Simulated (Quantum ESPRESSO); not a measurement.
# CaF2 (Fluorite): a worked LO-TO splitting

Aim: work out the LO frequency and the static dielectric constant of CaF2 (Fluorite) from one linear-response run, then check them.

Main program and level: Quantum ESPRESSO 7.5; DFT LDA, scalar-relativistic, plane waves, PseudoDojo norm-conserving pseudopotentials.

### 1. Set-up

It takes space group Fm-3m (No. 225, cubic). Conventional cell: a = 5.320 Å, b = 5.320 Å, c = 5.320 Å, α = 90.00°, β = 90.00°, γ = 90.00°. Nearest to Ca lie 8 F at 2.30 Å. F has 4 Ca at 2.30 Å nearest. Farther neighbours and most contacts between anions are not listed.

Coordinates:

```cif
data_structure
_symmetry_space_group_name_H-M 'P 1'
_symmetry_Int_Tables_number 1
_cell_length_a 3.7621
_cell_length_b 3.7621
_cell_length_c 3.7621
_cell_angle_alpha 60.000
_cell_angle_beta 60.000
_cell_angle_gamma 60.000
_cell_volume 37.65
loop_
_atom_site_label
_atom_site_type_symbol
_atom_site_fract_x
_atom_site_fract_y
_atom_site_fract_z
_atom_site_occupancy
Ca1 Ca 0.00000 0.00000 0.00000 1
F2 F 0.25000 0.25000 0.25000 1
F3 F 0.75000 0.75000 0.75000 1
```

This is the cell after its relaxation at this level of theory, not the database cell from which that began.

### 2. What the response run gave

A linear-response run on the relaxed cell, with the response to an electric field; only its zone-centre results are used. Cutoff 84 Ry, k mesh 6×6×6.

Log:

```text
[banners, grids, parts of the stress and lines that vanish by symmetry left out]
Program PHONON v.7.5
     Reading xml data from directory:

[...]
Exchange-correlation= PW
                           (   1   4   0   0   0   0   0)
[...]
kinetic-energy cut-off    =      84.0000  Ry
     charge density cut-off    =     336.0000  Ry
     convergence threshold     =      1.0E-18
[...]
Exchange-correlation= PW
                           (   1   4   0   0   0   0   0)
[...]
q = (   0.0000000   0.0000000   0.0000000 )
     49 Sym.Ops. (with q -> -q+G )
     G cutoff =  430.1693  (  26469 G-vectors)     FFT grid: ( 45, 45, 45)
     number of k points=    16
[...]
Mode symmetry, O_h (m-3m)  point group:
[...]
Dielectric constant
[...]
End of electric fields calculation
          Dielectric constant in cartesian axis
          (       2.364203051      -0.000000000      -0.000000000 )
          (      -0.000000000       2.364203051      -0.000000000 )
          (      -0.000000000      -0.000000000       2.364203051 )
          Effective charges (d Force / dE) in cartesian axis without acoustic sum rule applied (asr)
           atom    1  Ca    Mean Z*:        2.38211
      Ex  (        2.38211        0.00000        0.00000 )
      Ey  (        0.00000        2.38211       -0.00000 )
      Ez  (       -0.00000       -0.00000        2.38211 )
           atom    2  F     Mean Z*:       -1.19062
      Ex  (       -1.19062       -0.00000       -0.00000 )
      Ey  (       -0.00000       -1.19062       -0.00000 )
      Ez  (       -0.00000       -0.00000       -1.19062 )
           atom    3  F     Mean Z*:       -1.19062
      Ex  (       -1.19062       -0.00000       -0.00000 )
      Ey  (       -0.00000       -1.19062        0.00000 )
      Ez  (       -0.00000        0.00000       -1.19062 )
          Effective charges Sum: Mean:        0.00087
[...]
Effective charges (d Force / dE) in cartesian axis with asr applied:
           atom    1  Ca    Mean Z*:        2.38182
[...]
atom    2  F     Mean Z*:       -1.19091
[...]
atom    3  F     Mean Z*:       -1.19091
[...]
Representation #   1 modes #   1   2   3
[...]
End of self-consistent calculation
     Convergence has been achieved
     Representation #   2 modes #   4   5   6
[...]
End of self-consistent calculation
     Convergence has been achieved
     Representation #   3 modes #   7   8   9
[...]
End of self-consistent calculation
     Convergence has been achieved
[...]
Dielectric constant in cartesian axis
          (       2.364203051      -0.000000000      -0.000000000 )
          (      -0.000000000       2.364203051      -0.000000000 )
          (      -0.000000000      -0.000000000       2.364203051 )
          Effective charges (d Force / dE) in cartesian axis without acoustic sum rule applied (asr)
           atom    1  Ca    Mean Z*:        2.38211
      Ex  (        2.38211        0.00000        0.00000 )
      Ey  (        0.00000        2.38211       -0.00000 )
      Ez  (       -0.00000       -0.00000        2.38211 )
           atom    2  F     Mean Z*:       -1.19062
      Ex  (       -1.19062       -0.00000       -0.00000 )
      Ey  (       -0.00000       -1.19062       -0.00000 )
      Ez  (       -0.00000       -0.00000       -1.19062 )
           atom    3  F     Mean Z*:       -1.19062
      Ex  (       -1.19062       -0.00000       -0.00000 )
      Ey  (       -0.00000       -1.19062        0.00000 )
      Ez  (       -0.00000        0.00000       -1.19062 )
          Effective charges Sum: Mean:        0.00087
[...]
Effective charges (d Force / dE) in cartesian axis with asr applied:
           atom    1  Ca    Mean Z*:        2.38182
[...]
atom    2  F     Mean Z*:       -1.19091
[...]
atom    3  F     Mean Z*:       -1.19091
[...]
q = (    0.000000000   0.000000000   0.000000000 )
[...]
freq (    1) =      -0.078178 [THz] =      -2.607729 [cm-1]
     freq (    2) =      -0.078178 [THz] =      -2.607729 [cm-1]
     freq (    3) =      -0.078178 [THz] =      -2.607729 [cm-1]
     freq (    4) =       8.358809 [THz] =     278.819848 [cm-1]
     freq (    5) =       8.358809 [THz] =     278.819848 [cm-1]
     freq (    6) =       8.358809 [THz] =     278.819848 [cm-1]
     freq (    7) =      10.180154 [THz] =     339.573384 [cm-1]
     freq (    8) =      10.180154 [THz] =     339.573384 [cm-1]
     freq (    9) =      10.180154 [THz] =     339.573384 [cm-1]
[...]
Mode symmetry, O_h (m-3m)  point group:
     freq (   1-   3) =         -2.6  [cm-1]   --> T_1u G_15  G_4- I
     freq (   4-   6) =        278.8  [cm-1]   --> T_1u G_15  G_4- I
     freq (   7-   9) =        339.6  [cm-1]   --> T_2g G_25' G_5+ R

   JOB DONE.
```

```tsv
quantity	value
cell volume Ω (Å³)	37.651
mass of Ca (u)	40.078
mass of F (u)	18.998
Born charge of Ca, raw (e)	2.382
Born charge of F, raw (e)	-1.191
ε∞	2.364
ω(TO) after the sum rule (cm⁻¹)	278.8
```

### 3. The calculation

The charges must sum to zero over the cell; taking off their mean, 0.000 e, leaves Z* = 2.382 e on Ca. In the polar mode Ca moves against the two F, so the reduced mass is μ = 40.08 × 38.00 / 78.07 = 19.505 u.

A longitudinal wave builds up a field that adds to the restoring force: ω(LO)² = ω(TO)² + 4π Z*² / (μ Ω ε∞), in Hartree atomic units. With μ = 35555 electron masses and Ω = 254.08 bohr³ the second term is 3.3378e-06 Ha², or 160778 cm⁻² (1 Ha = 219474.6 cm⁻¹).

So ω(LO) = √(77746 + 160778) = 488.4 cm⁻¹, and by the Lyddane-Sachs-Teller relation ε₀ = ε∞ (ω(LO)/ω(TO))² = 7.25.

### 4. Check against the program

The analysis program adds the same non-analytic term to the full matrix, here for q along (1 0 0).

Log:

```text
[banners, grids, parts of the stress and lines that vanish by symmetry left out]
[banner, memory and clock lines left out]
Program DYNMAT v.7.5

     Reading Dynamical Matrix from file g.dyn
     ...Force constants read
     ...epsilon and Z* read

     Polarizability (A^3 units)
     multiply by 0.687411 for Clausius-Mossotti correction
         4.087402   -0.000000   -0.000000
        -0.000000    4.087402   -0.000000
        -0.000000   -0.000000    4.087402

     IR activities are in (D/A)^2/amu units

# mode   [cm-1]    [THz]      IR
    1     -0.00   -0.0000    0.0000
    2     -0.00   -0.0000    0.0000
[...]
8    339.59   10.1806    0.0000
    9    488.39   14.6417    6.7103

[end of the log left out, with the tail of the file of modes that dynmat.x writes under the same name]
```

ε₀ comes from the program's run without a direction of q.

```tsv
quantity	by hand	program
ω(LO) (cm⁻¹)	488.4	488.4
ε₀	7.25	7.25
```

### 5. Results

| Property | Result |
| --- | --- |
| TO mode | 278.8 cm⁻¹ |
| LO mode | 488.4 cm⁻¹ |
| static dielectric constant | 7.253 |

The LO mode of CaF2 (Fluorite) lies at 488 cm⁻¹, 210 cm⁻¹ above the TO mode; the formula meets the program within 0.1 cm⁻¹, as it must for a cubic crystal with one polar mode. ω(LO)² − ω(TO)² goes with Z*²/ε∞: an error of 5 % in ε∞ would move the LO mode by 7.9 cm⁻¹, and semilocal functionals tend to overestimate ε∞. These are harmonic values at zero temperature, at the volume of this functional, for the structure held cubic; stability elsewhere in the zone is no part of this calculation.

Measured cost of this study's runs, whether or not they are used above (LDA, CaF2, 3 atoms, k-mesh 6×6×6, cutoff 84 Ry), on shared hosts:

| program | run | hardware | runs | wall time |
| --- | --- | --- | --- | --- |
| Quantum ESPRESSO's pw.x | SCF | 4 MPI ranks of Intel Xeon 6975P-C (Granite Rapids) | 1 | 5.4 s |
| Quantum ESPRESSO's ph.x | phonons by linear response | 4 MPI ranks of Intel Xeon 6975P-C (Granite Rapids) | 1 | 69 s |
| Quantum ESPRESSO's dynmat.x | zone-centre modes, IR and Raman | 1 thread of Intel Xeon 6975P-C (Granite Rapids) | 2 | 0.63 to 0.67 s each |

Each time is that of one step. Some steps read the files of earlier runs, which need not all be listed here.

[Host names and launcher messages were left out of these logs when they were recorded.]

[Logs are printed without paths, hosts, clocks, repeated set-up lines and the standing remarks that a program may print on its own settings, such as how far it seeks lower states.]

[Hosts, paths, dates, database ids (printed as entryN), source tags and the programs' standing remarks are cut or masked in the printed files.]
